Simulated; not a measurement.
## K2PtC2 (P-3m1): V_C, q = +1

Aim: the structure, spin and electronic states of V_C in K2PtC2 (P-3m1) with charge +1. The model is a cell of 40 host atoms with 1 C taken out.

Calculated with an electronic-structure code; plane-wave PAW DFT, PBEsol; relaxation and single points of a defect supercell at fixed charge in a uniform background.

### 1. Set-up

The cell holds 39 atoms: 16 K, 8 Pt and 15 C. Cell: a = 10.197 Å, b = 10.197 Å, c = 10.382 Å, α = 90.0°, β = 90.0°, γ = 120.0°. It derives from K2PtC2 (space group P-3m1). Nearest the centre at fractional (0.500, 0.500, 0.561): C34 at 1.27 Å, Pt38 at 1.96 Å, K17 at 2.99 Å, K37 at 2.99 Å, K7 at 2.99 Å, Pt33 at 3.23 Å, K21 at 3.45 Å, K31 at 3.45 Å. The cell carries charge +1.

Coordinates:

```xyz
39
Lattice="10.1973 0.0000 0.0000 -5.0986 8.8311 0.0000 0.0000 0.0000 10.3824" Properties=species:S:1:pos:R:3 pbc="T T T"
K     0.0000    2.9437    4.0207
K     2.5493    1.4718    1.1705
Pt    0.0000    0.0000    2.5956
C     0.0000    0.0000    4.5545
C     0.0000    0.0000    0.6367
K     0.0000    2.9437    9.2119
K     2.5493    1.4718    6.3617
Pt    0.0000    0.0000    7.7868
C     0.0000    0.0000    9.7457
C     0.0000    0.0000    5.8279
K    -2.5493    7.3592    4.0207
K     0.0000    5.8874    1.1705
Pt   -2.5493    4.4155    2.5956
C    -2.5493    4.4155    4.5545
C    -2.5493    4.4155    0.6367
K    -2.5493    7.3592    9.2119
K     0.0000    5.8874    6.3617
Pt   -2.5493    4.4155    7.7868
C    -2.5493    4.4155    9.7457
C    -2.5493    4.4155    5.8279
K     5.0986    2.9437    4.0207
K     7.6479    1.4718    1.1705
Pt    5.0986    0.0000    2.5956
C     5.0986    0.0000    4.5545
C     5.0986    0.0000    0.6367
K     5.0986    2.9437    9.2119
K     7.6479    1.4718    6.3617
Pt    5.0986    0.0000    7.7868
C     5.0986    0.0000    9.7457
C     5.0986    0.0000    5.8279
K     2.5493    7.3592    4.0207
K     5.0986    5.8874    1.1705
Pt    2.5493    4.4155    2.5956
C     2.5493    4.4155    4.5545
C     2.5493    4.4155    0.6367
K     2.5493    7.3592    9.2119
K     5.0986    5.8874    6.3617
Pt    2.5493    4.4155    7.7868
C     2.5493    4.4155    9.7457
```

Known beforehand: the electronic dielectric constant, (3.44, 3.44, 16.86), and the static one, (5.98, 5.98, 26.06), computed on the host (DFPT, PBEsol).

The cell's shortest repeat is 10.2 Å.

The total moment is held at 1 μB.

### 2. Relaxation, PBEsol

Each atom starts 0.03 Å or so off its site in a random direction: a symmetric start keeps its symmetry, and would miss off-centre moves and Jahn–Teller distortions. Forces are taken at one point at (¼, ¼, ¼). The cell holds 1 electron fewer than the neutral one, with a uniform background that keeps it neutral on the whole. The electron count is odd, so at least one spin is unpaired; this run locks the moment at 1 μB.

A first try with fixed occupations did not converge (60 cycles in all, 2.2 min). This run has a Fermi–Dirac width of 0.01 eV.

qp1_M1.relax_smeared/input.yaml reads:

```yaml
crystal:
  lattice:
    - [5.09862918, 3.0e-08, 0.0]
    - [-2.54931461, 4.41554238, 0.0]
    - [0.0, 0.0, 5.19119565]
  atoms:
    - { symbol: K, position: [0.33333333, 0.66666667, 0.77452173] }
    - { symbol: K, position: [0.66666667, 0.33333333, 0.22547827] }
    - { symbol: Pt, position: [0.0, 0.0, 0.5] }
    - { symbol: C, position: [0.0, 0.0, 0.87734371] }
    - { symbol: C, position: [0.0, 0.0, 0.12265629] }
  supercell: [2, 2, 2]
  defects: [{ vacancy: 39 }]
total_charge: 1
basis:
  ecutwfc: 420
  xc_grid: 2
hamiltonian:
  xc: pbesol
kpoints:
  mp_grid: { grid: [1, 1, 1], shift: [0.25, 0.25, 0.25] }
magnetization:
  spin_polarized: true
  initial_magnetization: 1
  spin_locking: { lock_magnetization: hard }
scf:
  occupations: { method: fermi_dirac, width: 0.01 }
  max_iter: 60
output:
  forces: true
  charged_corrections: { epsilon: [3.44, 3.44, 16.86], static_epsilon: [5.98, 5.98, 26.06] }
relax:
  f_tol: 0.02
  max_steps: 80
  random_displacement: { amplitude: 0.03, seed: 3962 }
checkpoint:
  write: "../qp1_M1.relax_smeared.run"
  compress: false
  write_wavefunctions: true
  write_every: 100000
```

The run is started by

```
$ dft run input.yaml --threads 4 --pin off --max-ram 6594MiB --backend cpu --events-out ev --progress --plain --runs-dir out
```

Numbers of over 12 decimals in the logs are rounded to 6 here.

Output:

```text
[... repeated set-up lines and file paths are left out, and long positions are rounded to six places ...]
Engine: dft, aarch64-unknown-linux-gnu
Pseudopotentials: kind: paw
Pseudopotential: K, paw, valence charge 9, recommended cutoff 420 eV (normal), K.paw
Pseudopotential: Pt, paw, valence charge 18, recommended cutoff 420 eV (normal), Pt.paw
Pseudopotential: C, paw, valence charge 4, recommended cutoff 420 eV (normal), C.paw
Functional definition: PBEsol
  exchange = pbesol_x
  correlation = pbesol_c
Crystal: 39 atoms, lattice volume = 934.964 Å³
Basis set: ecut = 420 eV, 18287 PW (Γ), exchange–correlation on 144×144×144 points (8 copies of the dense FFT grid, shifted against one another)
Bands: 213, of which v1, the nominal top of the filled ones, is band 174 counted from 1 (173 counted from 0)
Symmetry: 1 space group operations
k-points: 1
Non-local potential: K, projectors of the file, l = 0: 3, l = 1: 2, l = 2: 2
Non-local potential: Pt, projectors of the file, l = 0: 3, l = 1: 2, l = 2: 2, l = 3: 1
Non-local potential: C, projectors of the file, l = 0: 2, l = 1: 2, l = 2: 1
PAW form: soft (Blöchl's): semilocal exchange-correlation on the pseudo side does not see the compensation charge
PAW frozen core: K, regenerated for the run's functional, and the local potential with it (the file was generated under x = pbe(κ = 0.804, μ = 0.219515), c = pbe(β = 0.066725))
PAW frozen core: Pt, regenerated for the run's functional, and the local potential with it (the file was generated under x = pbe(κ = 0.804, μ = 0.219515), c = pbe(β = 0.066725))
PAW frozen core: C, regenerated for the run's functional, and the local potential with it (the file was generated under x = pbe(κ = 0.804, μ = 0.219515), c = pbe(β = 0.066725))
PAW one-centre angular grid: K, 110 points (default); XC on 64 Gauss nodes
PAW one-centre angular grid: Pt, 590 points (default); XC on 64 Gauss nodes
PAW one-centre angular grid: C, 110 points (default); XC on 64 Gauss nodes
Initial density: superposition of atomic densities (chi_scale 0.1, normalization cell, long waves kept (reshape's long-wave potential 0.07 eV rms))
Starting moments: Σ|m| = 1 μB on 39 of 39 sites
Initial wavefunctions: pseudopotential atomic-orbital guess
Functional: x = pbesol(κ = 0.804, μ = 0.123457), c = pbesol(β = 0.046)
SCF iter   1: F=—  HF=-126950.361817 eV  |F-HF|=—  |Δ(HF+E_count)|=         —  Δρ=4.65e-2 (↑4.65e-2 ↓4.64e-2)  dr2=1.17e2  dr2_m=2.65e-2  M=1.000 μB ∫|m|=1.005 μB  β_m=0.30  ethr=3.10e-3  ⟨swp⟩=6.0  Hψ=1596  notcnv=0  defer=9
preconditioner: auto → Kerker (q_TF=auto, 2.313 Å⁻¹)  [metal: Δε(μ)=0.009 eV  Ē_g=11.542 eV  σ=0.010 eV  W_gap=0.22  n_scr=210 (ndim 8)  ℏωp=19.2 eV  f_vac=0.000  D(μ)=48.61/eV (n_scr^D=442)]
spin=Collinear: Kerker preconditioning applied to the charge; magnetization (m = ρ↑ − ρ↓) channel mixes plain (no charge-response kernel on spin).
SCF iter   2: F=—  HF=-126988.796355 eV  |F-HF|=—  |Δ(HF+E_count)|=    3.84e1  Δρ=2.64e-2 (↑2.57e-2 ↓2.64e-2)  dr2=3.28e1  dr2_m=3.64e-2  M=1.000 μB ∫|m|=1.014 μB  β_m=0.45  ethr=3.10e-3  ⟨swp⟩=3.0  Hψ=844  notcnv=0  defer=66
SCF iter   3: F=—  HF=-127024.720070 eV  |F-HF|=—  |Δ(HF+E_count)|=    3.59e1  Δρ=8.87e-3 (↑8.48e-3 ↓8.87e-3)  dr2=3.71e0  dr2_m=2.12e-2  M=1.000 μB ∫|m|=1.040 μB  β_m=0.73  ethr=3.10e-3  ⟨swp⟩=3.0  Hψ=850  notcnv=0  defer=64
SCF iter   4: F=—  HF=-127029.704790 eV  |F-HF|=—  |Δ(HF+E_count)|=    4.98e0  Δρ=3.09e-3 (↑3.09e-3 ↓3.00e-3)  dr2=7.82e-1  dr2_m=9.59e-3  M=1.000 μB ∫|m|=1.115 μB  β_m=0.84  ethr=1.07e-3  ⟨swp⟩=3.0  Hψ=756  notcnv=0  defer=66
SCF iter   5: F=—  HF=-127029.888842 eV  |F-HF|=—  |Δ(HF+E_count)|=   1.84e-1  Δρ=1.73e-3 (↑1.73e-3 ↓1.44e-3)  dr2=2.66e-1  dr2_m=3.83e-3  M=1.000 μB ∫|m|=1.217 μB  β_m=0.92  ethr=2.25e-4  ⟨swp⟩=2.0  Hψ=533  notcnv=0  defer=66
SCF iter   6: F=—  HF=-127029.925267 eV  |F-HF|=—  |Δ(HF+E_count)|=         —  Δρ=1.03e-3 (↑1.03e-3 ↓6.85e-4)  dr2=5.33e-2  dr2_m=1.79e-3  M=1.000 μB ∫|m|=1.423 μB  β_m=0.92  ethr=7.66e-5  ⟨swp⟩=2.5  Hψ=619  notcnv=0  defer=66
SCF iter   7: F=—  HF=-127029.937489 eV  |F-HF|=—  |Δ(HF+E_count)|=   1.22e-2  Δρ=1.35e-3 (↑1.35e-3 ↓4.48e-4)  dr2=2.71e-2  dr2_m=4.38e-3  M=1.000 μB ∫|m|=1.615 μB  β_m=0.96  ethr=1.53e-5  ⟨swp⟩=3.0  Hψ=620  notcnv=0  defer=68
SCF iter   8: F=—  HF=-127029.942019 eV  |F-HF|=—  |Δ(HF+E_count)|=   4.53e-3  Δρ=6.87e-4 (↑6.87e-4 ↓3.00e-4)  dr2=9.40e-3  dr2_m=9.56e-4  M=1.000 μB ∫|m|=1.529 μB  β_m=0.92  ethr=7.80e-6  ⟨swp⟩=3.0  Hψ=698  notcnv=0  defer=68
SCF iter   9: F=—  HF=-127029.944561 eV  |F-HF|=—  |Δ(HF+E_count)|=   2.54e-3  Δρ=4.76e-4 (↑4.76e-4 ↓1.79e-4)  dr2=2.90e-3  dr2_m=4.82e-4  M=1.000 μB ∫|m|=1.572 μB  β_m=0.96  ethr=2.71e-6  ⟨swp⟩=2.5  Hψ=579  notcnv=0  defer=68
SCF iter  10: F=—  HF=-127029.945329 eV  |F-HF|=—  |Δ(HF+E_count)|=   7.69e-4  Δρ=3.66e-4 (↑3.66e-4 ↓1.30e-4)  dr2=1.42e-3  dr2_m=2.99e-4  M=1.000 μB ∫|m|=1.577 μB  β_m=0.98  ethr=8.35e-7  ⟨swp⟩=2.0  Hψ=807  notcnv=0  defer=68
SCF iter  11: F=—  HF=-127029.945711 eV  |F-HF|=—  |Δ(HF+E_count)|=   3.82e-4  Δρ=2.95e-4 (↑2.95e-4 ↓1.32e-4)  dr2=1.22e-3  dr2_m=1.75e-4  M=1.000 μB ∫|m|=1.587 μB  β_m=0.87  ethr=4.09e-7  ⟨swp⟩=2.5  Hψ=855  notcnv=0  defer=68
SCF iter  12: F=—  HF=-127029.946102 eV  |F-HF|=—  |Δ(HF+E_count)|=   3.91e-4  Δρ=2.24e-4 (↑2.24e-4 ↓5.62e-5)  dr2=6.20e-4  dr2_m=1.02e-4  M=1.000 μB ∫|m|=1.584 μB  β_m=0.84  ethr=3.53e-7  ⟨swp⟩=2.5  Hψ=815  notcnv=0  defer=68
SCF iter  13: F=—  HF=-127029.946183 eV  |F-HF|=—  |Δ(HF+E_count)|=   8.12e-5  Δρ=1.04e-4 (↑1.04e-4 ↓3.36e-5)  dr2=1.59e-4  dr2_m=2.12e-5  M=1.000 μB ∫|m|=1.592 μB  β_m=0.87  ethr=1.79e-7  ⟨swp⟩=2.5  Hψ=781  notcnv=0  defer=68
SCF iter  14: F=—  HF=-127029.946202 eV  |F-HF|=—  |Δ(HF+E_count)|=   1.91e-5  Δρ=2.68e-5 (↑2.68e-5 ↓2.25e-5)  dr2=1.69e-5  dr2_m=2.26e-6  M=1.000 μB ∫|m|=1.588 μB  β_m=0.90  ethr=4.58e-8  ⟨swp⟩=3.0  Hψ=813  notcnv=0  defer=68
SCF iter  15: F=—  HF=-127029.946216 eV  |F-HF|=—  |Δ(HF+E_count)|=   1.44e-5  Δρ=2.88e-5 (↑2.88e-5 ↓8.04e-6)  dr2=1.29e-5  dr2_m=1.60e-6  M=1.000 μB ∫|m|=1.589 μB  β_m=0.82  ethr=4.88e-9  ⟨swp⟩=2.5  Hψ=775  notcnv=0  defer=68
SCF iter  16: F=—  HF=-127029.946220 eV  |F-HF|=—  |Δ(HF+E_count)|=   3.77e-6  Δρ=1.04e-5 (↑1.04e-5 ↓3.96e-6)  dr2=1.11e-6  dr2_m=2.19e-7  M=1.000 μB ∫|m|=1.588 μB  β_m=0.87  ethr=3.71e-9  ⟨swp⟩=2.5  Hψ=775  notcnv=0  defer=68
SCF iter  17: F=—  HF=-127029.946222 eV  |F-HF|=—  |Δ(HF+E_count)|=   1.36e-6  Δρ=1.18e-5 (↑1.18e-5 ↓2.28e-6)  dr2=3.30e-6  dr2_m=2.74e-7  M=1.000 μB ∫|m|=1.586 μB  β_m=0.88  ethr=3.21e-10  ⟨swp⟩=1.5  Hψ=1261  notcnv=0
[...]
NSCF: frozen V_eff on 1 k-points
the band table was solved once a step of the walk had ended and its energy, with any forces and stress, was formed, with the checks that follow a solve (1764 applications of the Hamiltonian). They found nothing against the state; [...]
SCF converged after 9 iterations
Stability checked in part: among states of this total moment the steps that led to this state did not find it unstable. No probe was made; neither looks for a lower state of another moment (fixed_total_moment; see scf.lower_state_search)
Magnetization: 1.0000 μB (174.0000 up, 173.0000 down)
Absolute magnetization: 1.1506 μB (∫|ρ↑−ρ↓|, with the PAW one-centre terms)
Spin contamination: 0.0145 ħ² per cell (⟨S²⟩ above its minimum at these occupations)
Per-site moments (μB) at R_I (Å): [(0.00736954, 1.208669), (0.000482305, 1.218941), (0.00221013, 0.807009), [... 36 left out ...]
Free energy (F): -127030.501048 eV
Harris-Foulkes:  -127030.501048 eV  (|F-HF|=2.69e-9)
Internal energy: -127030.497698 eV  (E = F + TS)
E sigma→0 (E₀):  -127030.499373 eV
Entropy (-TS):   -0.003350 eV (-0.086 meV/atom)
Fermi energy:    5.611993 (↑ 5.611993, ↓ 5.634076) eV
--- Per-component energies (eV) ---
  E_band       = -4917.569821
  E_kinetic    = 10465.688059
  E_local      = -36209.939104  (includes V_loc(G=0)·N_el)
  E_nonlocal   = 2254.333384
  E_hartree    = 13687.539777
  E_xc         = -4910.369801
  E_vxc        = -5895.607172  (∫ρ·V_xc dr)
  E_paw        = -88148.768580  (= ΣΔE_a)
  E_vpaw       = -2907.127571  (= ΣTr[D̂ρ^β])
  E_aug_tail   = 0.001636  (compensation charges beyond the density's cutoff)
  E_ewald      = -24173.321588
  E_core_change = 4.338520  (= ΣΔE_core)
  E_smearing   = -0.003350  (= −TS)
  E_closure    = -0.000000  (closes the sum)
  E_deformation_potential = 12.514247  (in the stress; not in F)
  Σ components = -127030.501048   (vs F -127030.501048, Δ=0.00e0)
--- Forces (eV/Å), atoms counted from 1 ---
  atom   1  K     -0.00002386    -0.00100266    -0.00029072
  atom   2  K     -0.00029198     0.00028890    -0.00117966
  atom   3  Pt     0.00045322     0.00020870     0.00001167
  atom   4  C     -0.00382631     0.00027715     0.00241361
  atom   5  C     -0.00296223    -0.00062957     0.00564464
  atom   6  K     -0.00007486    -0.00007056    -0.00037214
  atom   7  K      0.00064756     0.00025323     0.00075246
  atom   8  Pt    -0.00216155     0.00007024     0.00161444
  atom   9  C      0.00348722     0.00015085    -0.00005139
  atom  10  C      0.00354076    -0.00054128    -0.00623468
  atom  11  K     -0.00039298     0.00011074    -0.00123564
  atom  12  K     -0.00049902     0.00046806    -0.00004073
  atom  13  Pt     0.00075674    -0.00103867     0.00031910
  atom  14  C     -0.00170211     0.00804053    -0.00409794
  atom  15  C      0.00219317     0.00052453     0.00761960
  atom  16  K      0.00040811    -0.00052718     0.00097983
  atom  17  K      0.00067261     0.00075415    -0.00030941
  atom  18  Pt    -0.00090888     0.00065278     0.00014689
  atom  19  C     -0.00282418    -0.00152615    -0.00338375
  atom  20  C      0.00189965    -0.00657420    -0.00110605
  atom  21  K      0.00029041    -0.00077769    -0.00069941
  atom  22  K      0.00036263     0.00026976     0.00006572
  atom  23  Pt    -0.00064401    -0.00078292     0.00020715
  atom  24  C     -0.00088378     0.00301359     0.00171771
  atom  25  C      0.00319185     0.00271751     0.00138554
  atom  26  K      0.00016531    -0.00041321     0.00048350
  atom  27  K      0.00051134    -0.00011608    -0.00091042
  atom  28  Pt     0.00099143     0.00071481    -0.00023730
  atom  29  C     -0.00292523    -0.00246331     0.00442426
  atom  30  C      0.00058971    -0.00316501    -0.00644483
  atom  31  K      0.00043450     0.00106152    -0.00094737
  atom  32  K      0.00047413     0.00088847     0.00017076
  atom  33  Pt    -0.00026579     0.00091608    -0.01487946
  atom  34  C     -0.00006009    -0.00283530     0.01641641
  atom  35  C      0.00042409    -0.00087845    -0.00422064
  atom  36  K      0.00005560     0.00067278    -0.00014706
  atom  37  K     -0.00002662     0.00080874     0.00039909
  atom  38  Pt    -0.00160750     0.00228106    -0.00185913
  atom  39  C      0.00053734    -0.00181302     0.00393434
  max |Σ_I F_I| component: 5.90e-5 eV/Å
--- Charged-cell corrections in eV (Makov–Payne, q = +1.000 e, ε = [5.980, 5.980, 26.060]) ---
  F (periodic)     = -127030.501048  (uncorrected; the corrections below are reported, never added to it)
  E_corr1          = +0.183446  (monopole, q²α_M/2ε̄L, of the cell on which ε is isotropic)
  F Makov-Payne    = -127030.317602  (F + E_corr1; no measured alignment; for a localised charge, not one spread in a band: unchecked)
  no potential alignment in this run, which stands beside a crystal: run the host's input off dft write-host-input, and read the two finished runs by dft place-levels (neither reads a slab, a wire or a sheet, whose cell leaves a vacuum)
--- Band table (eV) ---
  k-point 0 ↑: bands = ["-92.9061", "-92.0271", "-91.4524", "-91.4464", [... 205 left out ...] "11.2460", "11.2750", "11.3280", "11.3528"]
  k-point 0 ↓: bands = ["-92.8337", "-92.0159", "-91.4537", "-91.4482", [... 205 left out ...] "11.2607", "11.2885", "11.3497", "11.3668"]
--- Relaxed structure (7 steps of the walk, 7 accepted, 0 SCFs on fresh bases) ---
  F+E_penalty+E_count = -127030.50104797 eV   max|allowed force component| = 1.641e-2 eV/Å
  atoms:
    - { symbol: K, position: [0.152794, 0.326717, 0.387027] }
    - { symbol: K, position: [0.328467, 0.157607, 0.111637] }
    - { symbol: Pt, position: [-0.000161, -0.000497, 0.248406] }
    - { symbol: C, position: [0.000379, -0.001000, 0.436837] }
    - { symbol: C, position: [-0.000461, -1.0443165928223731e-5, 0.059826] }
    - { symbol: K, position: [0.157062, 0.328867, 0.890967] }
    - { symbol: K, position: [0.331774, 0.164676, 0.610370] }
    - { symbol: Pt, position: [0.000216, -0.000563, 0.748275] }
    - { symbol: C, position: [0.000244, -0.000436, 0.936795] }
    - { symbol: C, position: [-1.2949990341534203e-5, -0.000701, 0.559907] }
    - { symbol: K, position: [0.166324, 0.833277, 0.387742] }
    - { symbol: K, position: [0.328251, 0.669313, 0.111279] }
    - { symbol: Pt, position: [0.000307, 0.500145, 0.247913] }
    - { symbol: C, position: [0.000886, 0.501235, 0.436355] }
    - { symbol: C, position: [-0.000605, 0.499087, 0.059345] }
    - { symbol: K, position: [0.165508, 0.832585, 0.882477] }
    - { symbol: K, position: [0.330637, 0.664714, 0.608577] }
    - { symbol: Pt, position: [-0.000517, 0.499963, 0.747770] }
    - { symbol: C, position: [-0.000132, 0.500224, 0.936307] }
    - { symbol: C, position: [-0.000204, 0.500097, 0.559446] }
    - { symbol: K, position: [0.674921, 0.329032, 0.388128] }
    - { symbol: K, position: [0.833531, 0.166384, 0.113456] }
    - { symbol: Pt, position: [0.499910, 0.000466, 0.248284] }
    - { symbol: C, position: [0.498722, -0.000379, 0.436588] }
    - { symbol: C, position: [0.500254, 6.710562776839575e-5, 0.059630] }
    - { symbol: K, position: [0.671404, 0.329419, 0.891439] }
    - { symbol: K, position: [0.833353, 0.166041, 0.617042] }
    - { symbol: Pt, position: [0.498596, -0.001173, 0.747961] }
    - { symbol: C, position: [0.498763, -0.000743, 0.936571] }
    - { symbol: C, position: [0.498894, -0.000860, 0.559768] }
    - { symbol: K, position: [0.673382, 0.846425, 0.387176] }
    - { symbol: K, position: [0.841181, 0.670021, 0.111536] }
    - { symbol: Pt, position: [0.500776, 0.500862, 0.265937] }
    - { symbol: C, position: [0.500830, 0.501037, 0.444178] }
    - { symbol: C, position: [0.500555, 0.500653, 0.065156] }
    - { symbol: K, position: [0.671286, 0.842864, 0.890745] }
    - { symbol: K, position: [0.834841, 0.666823, 0.607517] }
    - { symbol: Pt, position: [0.500430, 0.500534, 0.758912] }
    - { symbol: C, position: [0.500563, 0.500751, 0.941010] }
```

The job ended after 4.1 min (4 threads of Arm Neoverse V1, shared host; peak memory 2.3 GiB).

Relaxation path:

```tsv
step	energy less that of the first step (eV)	largest force component (eV/Å)
1	0.0000	3.7315
2	-0.4367	1.7298
3	-0.5151	0.7781
4	-0.5513	0.1547
5	-0.5540	0.0690
6	-0.5546	0.0205
7	-0.5548	0.0164
```

The atoms that moved most (Å, from the sites as typed, ahead of the random displacement):

```tsv
atom	dx	dy	dz	length
Pt33	0.005	0.009	0.166	0.166
K1	-0.107	-0.057	-0.002	0.121
K31	0.003	0.117	-0.001	0.117
K21	0.107	-0.037	0.009	0.114
K36	0.000	0.086	0.036	0.093
Pt38	0.003	0.006	0.093	0.093
K6	-0.074	-0.038	0.039	0.092
K26	0.069	-0.033	0.043	0.088
```

The relaxed structure:

```xyz
39
Lattice="10.1973 0.0000 0.0000 -5.0986 8.8311 0.0000 0.0000 0.0000 10.3824" Properties=species:S:1:pos:R:3 pbc="T T T"
K    -0.1077    2.8853    4.0183
K     2.5459    1.3918    1.1591
Pt    0.0009   -0.0044    2.5791
C     0.0090   -0.0088    4.5354
C    -0.0046   -0.0001    0.6211
K    -0.0752    2.9043    9.2504
K     2.5436    1.4543    6.3371
Pt    0.0051   -0.0050    7.7689
C     0.0047   -0.0038    9.7262
C     0.0034   -0.0062    5.8132
K    -2.5525    7.3587    4.0257
K    -0.0653    5.9108    1.1553
Pt   -2.5469    4.4168    2.5739
C    -2.5466    4.4265    4.5304
C    -2.5508    4.4075    0.6161
K    -2.5573    7.3526    9.1622
K    -0.0175    5.8702    6.3185
Pt   -2.5544    4.4152    7.7636
C    -2.5518    4.4175    9.7211
C    -2.5519    4.4164    5.8084
K     5.2047    2.9057    4.0297
K     7.6514    1.4694    1.1779
Pt    5.0953    0.0041    2.5778
C     5.0875   -0.0033    4.5328
C     5.1009    0.0006    0.6191
K     5.1669    2.9091    9.2553
K     7.6513    1.4663    6.4064
Pt    5.0903   -0.0104    7.7656
C     5.0898   -0.0066    9.7238
C     5.0917   -0.0076    5.8117
K     2.5510    7.4749    4.0198
K     5.1615    5.9170    1.1580
Pt    2.5528    4.4232    2.7611
C     2.5525    4.4247    4.6116
C     2.5516    4.4213    0.6765
K     2.5478    7.4434    9.2481
K     5.1132    5.8888    6.3075
Pt    2.5510    4.4203    7.8793
C     2.5512    4.4222    9.7699
```

The largest force component ends at 0.0164 eV/Å, within the tolerance of 0.02 eV/Å. The energy fell by 0.55 eV, counted from the randomly displaced start.

Neighbours of the ideal centre at the end:

```tsv
atom	distance (Å)
C34	1.216
Pt38	2.051
K17	2.991
K37	2.996
K7	3.005
Pt33	3.067
K21	3.545
K31	3.554
K1	3.560
```

[end of part 1 of 2]

[Logs are printed without paths, hosts, clocks, repeated set-up lines and the standing remarks that a program may print on its own settings, such as how far it seeks lower states.]

[Hosts, paths, dates, database ids (printed as entryN), source tags and the programs' standing remarks are cut or masked in the printed files.]

[A defect's name tells the site on which it was built; relaxed atoms can leave that site.]

[For some hosts the program warned that the k-mesh of the response run may be too coarse for force constants and the static dielectric constant; such warnings are not shown here.]
